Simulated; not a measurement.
**Where H_i (bond centre, by O) puts its levels in the gap of Li2O (Fm-3m)**

Wanted: the transition levels of a hydrogen interstitial in Li2O (Fm-3m), from a cell of 81 host atoms with 1 H put in.

Calculated with an electronic-structure code; place-levels on PBEsol runs: charge-transition levels and formation energies with image-charge correction and potential alignment at the atomic sites; PAW set soft_1.

## (1) The starting structure

The cell holds 82 atoms: 54 Li, 27 O and 1 H. Its edges and angles: a = 9.712 Å, b = 9.712 Å, c = 9.712 Å, α = 60.0°, β = 60.0°, γ = 60.0°. It derives from Li2O (space group Fm-3m). Nearest the centre at fractional (0.625, 0.292, 0.625): H82 at 0.00 Å, O72 at 0.99 Å, Li31 at 0.99 Å, Li68 at 1.90 Å, Li44 at 1.90 Å, Li62 at 1.90 Å, Li40 at 2.49 Å, Li58 at 2.49 Å.

Screening for the image-charge correction: ε∞ = 2.94, ε0 = 7.44, from a response run on this crystal (DFPT, PBEsol) at that run's own cell.

The cell's shortest repeat is 9.7 Å.

## (2) What was run first

A transition level is the Fermi level at which two charge states cost the same, so each charge needs its own total energy, at its own relaxed structure.

Each atom starts 0.05 Å or so off its site in a random direction: a symmetric start keeps its symmetry, and would miss off-centre moves and Jahn–Teller distortions. Forces are taken at one point at (¼, ¼, ¼). The cell holds 1 electron more than the neutral one, with a uniform background that keeps it neutral on the whole.

The sampling was tested on the host first: at the k-points planned (1x1x1 shifted 0.25 0.25 0.25) its energy lies 0.004 eV an atom from the dense-mesh value, under the bound of 0.02 eV set for this test; that bounds the host's error, not the defect's.

One state's input; the others differ in charge, spin, start and seed, and in occupations where the table says so.

qm1.relax/input.yaml

```yaml
crystal:
  lattice:
    - [0.0, 6.86718926, 6.86718926]
    - [6.86718926, 0.0, 6.86718926]
    - [6.86718926, 6.86718926, 0.0]
  atoms:
    - { symbol: Li, position: [0.25, 0.25, 0.25] }
    - { symbol: Li, position: [0.08333333, 0.08333333, 0.08333333] }
[... 12 atom lines left out ...]
    - { symbol: O, position: [0.0, 0.33333333, 0.33333333] }
[... 15 atom lines left out ...]
    - { symbol: Li, position: [0.58333333, 0.25, 0.58333333] }
[... 2 atom lines left out ...]
    - { symbol: Li, position: [0.58333333, 0.25, 0.91666667] }
    - { symbol: Li, position: [0.41666667, 0.08333333, 0.75] }
[... 3 atom lines left out ...]
    - { symbol: O, position: [0.33333333, 0.33333333, 0.0] }
    - { symbol: Li, position: [0.58333333, 0.58333333, 0.58333333] }
    - { symbol: Li, position: [0.41666667, 0.41666667, 0.41666667] }
[... 2 atom lines left out ...]
    - { symbol: Li, position: [0.41666667, 0.41666667, 0.75] }
    - { symbol: O, position: [0.33333333, 0.33333333, 0.66666667] }
[... 8 atom lines left out ...]
    - { symbol: O, position: [0.33333333, 0.66666667, 0.66666667] }
[... 3 atom lines left out ...]
    - { symbol: Li, position: [0.91666667, 0.25, 0.58333333] }
    - { symbol: Li, position: [0.75, 0.08333333, 0.41666667] }
[... 2 atom lines left out ...]
    - { symbol: Li, position: [0.75, 0.08333333, 0.75] }
    - { symbol: O, position: [0.66666667, 0.0, 0.66666667] }
[... 4 atom lines left out ...]
    - { symbol: Li, position: [0.75, 0.41666667, 0.41666667] }
    - { symbol: O, position: [0.66666667, 0.33333333, 0.33333333] }
[... 1 atom line left out ...]
    - { symbol: Li, position: [0.75, 0.41666667, 0.75] }
    - { symbol: O, position: [0.66666667, 0.33333333, 0.66666667] }
[... 5 atom lines left out ...]
    - { symbol: O, position: [0.66666667, 0.66666667, 0.33333333] }
[... 3 atom lines left out ...]
    - { symbol: H, position: [0.625, 0.291667, 0.625] }
  host:
    repeats: [3, 3, 3]
    atoms:
      - { symbol: Li, position: [0.75, 0.75, 0.75] }
      - { symbol: Li, position: [0.25, 0.25, 0.25] }
      - { symbol: O, position: [0.0, 0.0, 0.0] }
total_charge: -1
basis:
  ecutwfc: 420
  xc_grid: 2
hamiltonian:
  xc: pbesol
  pseudopotentials: { kind: paw, paw: { folder: soft_1 }, xc_functional: pbe }
kpoints:
  mp_grid: { grid: [1, 1, 1], shift: [0.25, 0.25, 0.25] }
scf:
  occupations: { method: fixed }
  max_iter: 80
output:
  forces: true
  charged_corrections:
    epsilon: 2.94
    static_epsilon: 7.44
    defect_position: [0.625, 0.291667, 0.625]
relax:
  f_tol: 0.02
  max_steps: 80
  random_displacement: { amplitude: 0.05, seed: 870 }
checkpoint:
  write: "../qm1.relax.run"
  compress: false
  write_wavefunctions: true
  write_every: 100000
```

Started as:

```
$ dft run input.yaml --threads 4 --pin off --max-ram 7536MiB --backend cpu --events-out ev --progress --plain --runs-dir out
```

Defect states can disperse in a cell of this size, so the energy is taken again at a 2×2×2 shifted mesh, on the relaxed structure.

The run of this state that the levels use, under PBEsol:

qm1.point/input.yaml

```yaml
crystal:
  checkpoint: "../qm1.relax.run"
  host: checkpoint
total_charge: -1
basis:
  ecutwfc: 420
  xc_grid: 2
hamiltonian:
  xc: pbesol
  pseudopotentials: { kind: paw, paw: { folder: soft_1 }, xc_functional: pbe }
kpoints:
  mp_grid: { grid: [2, 2, 2], shift: [0.5, 0.5, 0.5] }
scf:
  occupations: { method: fermi_dirac, width: 0.01 }
  max_iter: 80
output:
  forces: true
  eigenvalues: true
  charged_corrections:
    epsilon: 2.94
    static_epsilon: 7.44
    defect_position: [0.625, 0.291667, 0.625]
  eigenstates: { localisation: true }
  populations: true
  band_densities: [{ bands: [v1, v1] }, { bands: [c1, c1] }]
  write_density: true
  write_potential: true
  volumetric_format: npy
  elf: true
checkpoint:
  read: "../qm1.relax.run"
  write: "../qm1.point.run"
  compress: false
  write_wavefunctions: false
  write_every: 100000
```

Relaxations under PBEsol at one point at (¼, ¼, ¼); times on 4 threads of Intel Xeon 6975P-C (Granite Rapids), shared host:

```tsv
charge	moment (μB)	occupations	outcome	steps	largest displacement against the far atoms (Å)	time
−1	0	fixed	converged	17	1.89	45 s
0	1	fixed	converged	14	1.89	71 s
+1	0	fixed	converged	10	0.89	28 s
```

Single points under PBEsol at a 2×2×2 shifted mesh; times on 4 threads of Intel Xeon 6975P-C (Granite Rapids), shared host:

```tsv
charge	moment (μB)	occupations	outcome	time
−1	0	fermi-dirac	converged	22 s
0	1	fermi-dirac	converged	49 s
+1	0	fermi-dirac	converged	22 s
```

Distances (Å) from H82 to the nearest atoms after relaxation with PBEsol:

```tsv
charge	moment (μB)	1.	2.	3.	4.	5.	6.
−1	0	Li 1.89	Li 1.89	Li 1.89	Li 1.89	Li 1.90	Li 1.90
0	1	Li 1.98	Li 1.98	Li 1.98	Li 1.98	Li 1.98	Li 1.98
+1	0	O 0.98	Li 1.85	Li 1.86	Li 1.86	Li 1.88	O 2.59
```

## (3) Placing the levels, PBEsol

A charged cell interacts with its images and the background, and its potential has another zero than the host's. place-levels removes the first by a point-charge model, screened by the static dielectric constant since the ions have relaxed around the charge, and the second by comparing potentials at atoms far from the defect.

The host is a run of the defect-free crystal in the same cutoffs, grids and k-points, so that basis and sampling errors cancel in part in the differences. The host is run in a cell of 3 atoms on a matching mesh. Its band edges are searched through the zone by a band path, so the gap is smaller than, or equal to, that on the mesh. Chemical potentials are energies per atom of H (H2 molecule), run with the same functional and cutoff.

levels.point.yaml

```yaml
host:
  run: host.point.run
states: [qm1.point.run, q0_M1.point.run, qp1.point.run]
geometry_from:
  qm1.point.run: qm1.relax.run
  q0_M1.point.run: q0_M1.relax.run
  qp1.point.run: qp1.relax.run
  host.point.run: host.relax.run
chemical_potentials:
  H:
    energy: -15.609228
    dataset: "<sha256 of the dataset>"
epsilon: 2.94
static_epsilon: 7.44
vertical:
  - { from: qm1.point.run, to: qm1.point_neutral.run }
  - { from: qp1.point.run, to: qp1.point_neutral.run }
```

Started as:

```
$ dft place-levels levels.point.yaml -- --threads 4 --pin off --max-ram 7536MiB
```

Numbers of over 12 decimals in the logs are rounded to 6 here.

The program printed:

```text
[... repeated set-up lines and file paths are left out, and long positions are rounded to six places ...]
(+1/0) 3.147 eV above the valence edge, 1.734 eV under the conduction edge; not on the lower envelope
(0/-1) 2.117 eV above the valence edge, 2.763 eV under the conduction edge; not on the lower envelope
(+1/-1) 2.632 eV above the valence edge, 2.248 eV under the conduction edge: charges between them are lowest nowhere
formation energy of charge +1: -0.946 eV with the Fermi level at the valence edge
formation energy of charge 0: +2.200 eV with the Fermi level at the valence edge
formation energy of charge -1: +4.317 eV with the Fermi level at the valence edge
vertical -1 to 0: no energy, since no alignment is typed
  the change from vertical[0].from (qm1.point.run) to vertical[0].to (qm1.point_neutral.run): by its potential at epsilon 2.94 it stands at 0.501 0.169 0.829, with an rms radius of about 2.2 Å (1.3 1.3 1.2 Å across the planes of the cell's vectors); [...]
vertical +1 to 0: no energy, since no alignment is typed
  the change from vertical[1].from (qp1.point.run) to vertical[1].to (qp1.point_neutral.run): by its potential at epsilon 2.94 it stands at 0.727 0.270 0.602, with an rms radius of about 3.4 Å (2.0 2.0 2.0 Å across the planes of the cell's vectors); [...]
  edges by pbesol, gap 4.880 eV; the host is sampled to repeats of 19.42 Å
  the defect's cells are sampled to repeats of 19.42 Å, like sampling
  charge +1: -26206.3999 eV with its correction of +0.348 eV, at epsilon 7.44, aligned at sites: +0.0253 eV, mean over 24 atomic sites at or beyond 4.86 Å from the defect at [0.6250, 0.2917, 0.6250], with +0.000000 for the charge's moments and without [...]
  charge 0: +0.000 eV for its dipole among its images, +0.008 omitted
  charge -1: -26195.2415 eV with its correction of +0.233 eV, at epsilon 7.44, aligned at sites: +0.0905 eV, mean over 24 atomic sites at or beyond 4.86 Å from the defect at [0.6250, 0.2917, 0.6250], with -0.018448 for the charge's moments and without [...]
  of states[2] (qp1.point.run): it parts from the run at its places by a charge that spreads by about 2 Å along one vector (1.4 Å or more is wide), by its potential at epsilon 2.94, taken for that of held ions (one typed too small widens it), where the cell [...]
  of states[0] (qm1.point.run): the far atoms show a dipole or second moment of the defect's charge, for which the correction takes or leaves out 0.203 eV: further moments aren't read, and the relaxed atoms' own pattern can pass for one, so compare a larger [...]
  of vertical[1].from (qp1.point.run): its displacements don't fall off away from the defect: farther atoms stand 0.015 Å off the host's places. [...]
  of vertical[1].to (qp1.point_neutral.run): its displacements don't fall off away from the defect: farther atoms stand 0.015 Å off the host's places. [...]
```

The job ended after 0.25 s (4 threads of Intel Xeon 6975P-C (Granite Rapids), shared host).

Levels between the charges placed, in eV above the valence top:

```tsv
	gap (eV)	(+1/0)	(0/−1)
PBEsol	4.88	3.15	2.12
```

Corrections by state:

```tsv
charge	moment (μB)	image terms and alignment (eV)	band filling (eV)	ε used	over the lowest of its charge, as the program ranks them, band filling apart (eV)
+1	0.0	0.348	-	7.44	0.000
0	1.0	0.000	-	-	0.000
−1	0.0	0.233	-	7.44	0.000
```

The charged structures listed were also run neutral, and place-levels reads from each pair, by the potential or the spins, how wide the charge is by which they differ; that can be the carrier of either run.

```tsv
charge	rms radius (Å)	spread where it is widest against the cell (Å)	wide from (Å)	reading
+1	3.4	1.99	1.37	wide
−1	2.2	1.25	1.37	narrow
```

The neutral runs of these pairs need not share the spin of the lowest neutral state, and very wide values only mean spread over the cell.

From the program's caveats on the states, each cut to its opening words:

- charge +1: it parts from the run at its places by a charge that spreads by about 2 Å along one vector (1.4 Å or more is wide), by its potential at epsilon 2.94, taken for [...]
- charge +1: its displacements don't fall off away from the defect: farther atoms stand 0.015 Å off the host's places
- charge −1: the far atoms show a dipole or second moment of the defect's charge, for which the correction takes or leaves out 0.203 eV: further moments aren't read, and [...]

The host's formation energy from the elements is -1.867 eV per atom; it sets how far the chemical potentials can move.

Limit set by the element alone; other compounds of these elements are not counted. Chemical potentials from the elements' reference states: Li 0.00 eV, O -5.60 eV, H 0.00 eV. Formation energies (Li-rich), with the Fermi level at the valence top and at the conduction bottom (gap 4.88 eV):

```tsv
charge	at valence top (eV)	at conduction bottom (eV)	correction included (eV)
+1	-0.95	3.93	0.35
0	2.20	2.20	0.00
−1	4.32	-0.56	0.23
```

(Fermi level (eV), lowest formation energy (eV)): (0.00, -0.95), (0.44, -0.50), (0.89, -0.06), (1.33, 0.38), (1.77, 0.83), (2.22, 1.27), (2.66, 1.65), (3.11, 1.21), (3.55, 0.77), (3.99, 0.32), (4.44, -0.12), (4.88, -0.56)

Limit set by the element alone; other compounds of these elements are not counted. Chemical potentials from the elements' reference states: O 0.00 eV, Li -2.80 eV, H 0.00 eV. Formation energies (O-rich), with the Fermi level at the valence top and at the conduction bottom (gap 4.88 eV):

```tsv
charge	at valence top (eV)	at conduction bottom (eV)	correction included (eV)
+1	-0.95	3.93	0.35
0	2.20	2.20	0.00
−1	4.32	-0.56	0.23
```

Fermi level (eV), lowest formation energy (eV) and a bar from the least value:
```
     0.00      -0.95 
     0.44      -0.50 #####
     0.89      -0.06 ##########
     1.33       0.38 ###############
     1.77       0.83 ####################
     2.22       1.27 ##########################
     2.66       1.65 ##############################
     3.11       1.21 #########################
     3.55       0.77 ####################
     3.99       0.32 ###############
     4.44      -0.12 ##########
     4.88      -0.56 ####
```

## (4) Effect of the sampling

The relaxations' own energies give the levels at their sampling, for comparison.

levels.relax_mesh.yaml

```yaml
host:
  run: host.relax.run
states: [qm1.relax.run, q0_M1.relax.run, qp1.relax.run]
chemical_potentials:
  H:
    energy: -15.609228
    dataset: "<sha256 of the dataset>"
```

Started as:

```
$ dft place-levels levels.relax_mesh.yaml -- --threads 4 --pin off --max-ram 7536MiB
```

The program printed:

```text
[...]
formation energy of charge +1: -0.941 eV with the Fermi level at the valence edge
formation energy of charge 0: +2.197 eV with the Fermi level at the valence edge
formation energy of charge -1: +4.275 eV with the Fermi level at the valence edge
  edges by pbesol, gap 4.869 eV; the host is sampled to repeats of 9.71 Å
[... the lines on each state left out ...]
```

It took 0.08 s on 4 threads.

Levels between neighbouring charges, in eV above the valence top:

```tsv
	gap (eV)	(+1/0)	(0/−1)
one point at (¼, ¼, ¼)	4.87	3.14	2.08
a 2×2×2 shifted mesh	4.88	3.15	2.12
```

Going from one point at (¼, ¼, ¼) to a 2×2×2 shifted mesh moves the levels that carry no band-filling term by up to 0.04 eV and formation energies against the elements by up to 0.04 eV.

## (5) A changed set-up

In this try the input is made faulty on purpose, to show what that does.

A choice is tested by changing it alone.

levels.try0.yaml is levels.point.yaml with these lines changed:

```diff
-epsilon: 2.94
-static_epsilon: 7.44
+epsilon: 1.0001
+static_epsilon: 1.0001
```

Started as:

```
$ dft place-levels levels.try0.yaml -- --threads 4 --pin off --max-ram 7536MiB
```

The program printed:

```text
(+1/0) 1.791 eV above the valence edge, 3.089 eV under the conduction edge
(0/-1) 3.474 eV above the valence edge, 1.407 eV under the conduction edge
formation energy of charge +1: +0.409 eV with the Fermi level at the valence edge
formation energy of charge 0: +2.200 eV with the Fermi level at the valence edge
formation energy of charge -1: +5.674 eV with the Fermi level at the valence edge
vertical -1 to 0: no energy, since no alignment is typed
vertical +1 to 0: no energy, since no alignment is typed
  edges by pbesol, gap 4.880 eV; the host is sampled to repeats of 19.42 Å
[... the lines on each state left out ...]
```

Wall time 0.25 s (4 threads of Intel Xeon 6975P-C (Granite Rapids), shared host).

The change: no screening of the image charge.

Levels in eV above the valence top; the changed ones are not the defect's:

```tsv
	gap (eV)	(+1/0)	(0/−1)
changed	4.88	1.79	3.47
as set up	4.88	3.15	2.12
```

The largest shift is 1.36 eV.

## (6) Summary of results

```json
{
  "gap of the host": "4.88 eV (PBEsol)",
  "level (plus 1/0)": "3.15 eV above the valence top, not a change between lowest states",
  "level (0/minus 1)": "2.12 eV above the valence top, not a change between lowest states",
  "level (plus 1/minus 1)": "2.63 eV above the valence top",
  "lowest of the charges placed, just above the valence top (0.02 eV)": "+1",
  "lowest of the charges placed, just below the conduction bottom (0.02 eV)": "−1",
  "lowest formation energy at mid-gap of the charges run, Li-rich": "1.49 eV",
  "lowest formation energy at mid-gap of the charges run, O-rich": "1.49 eV"
}
```

Of the charges placed (−1, 0 and +1), the lowest changes at 2.63 eV (+1/−1) above the valence top, in a gap of 4.88 eV. (+1/−1) passes over charge 0, which lies 0.51 eV above the two there; a lower structure or spin state of it, if missed, would change that. Charges above +1 and below −1 were not placed, so these runs say nothing of levels that involve them. States placed: +1 at 0 μB; 0 at 1 μB; −1 at 0 μB. Other spin states or structures, where not listed, weren't placed. At charge −1, 0 and +1 the atom put in ends up to 1.9 Å from its starting place, so the name tells the start alone and the levels can join different sites. H is taken at its element; compounds, which aren't counted here, bound the chemical potentials and would shift these formation energies. Going from one point at (¼, ¼, ¼) to a 2×2×2 shifted mesh moves the levels that carry no band-filling term by up to 0.04 eV and formation energies against the elements by up to 0.04 eV. Keep in mind: PBEsol makes the gap too small and tends to spread out bound carriers; where a gas molecule sets a chemical potential or the host's formation energy, its binding is uncorrected.

[Logs are printed without paths, hosts, clocks, repeated set-up lines and the standing remarks that a program may print on its own settings, such as how far it seeks lower states.]

[Hosts, paths, dates, database ids (printed as entryN), source tags and the programs' standing remarks are cut or masked in the printed files.]

[Where a table of states has a column of steps, it counts the stored structures, which are thinned; the runs took as many ionic steps or more.]

[A defect's name tells the site on which it was built; relaxed atoms can leave that site.]

[For some hosts the program warned that the k-mesh of the response run may be too coarse for force constants and the static dielectric constant; such warnings are not shown here.]
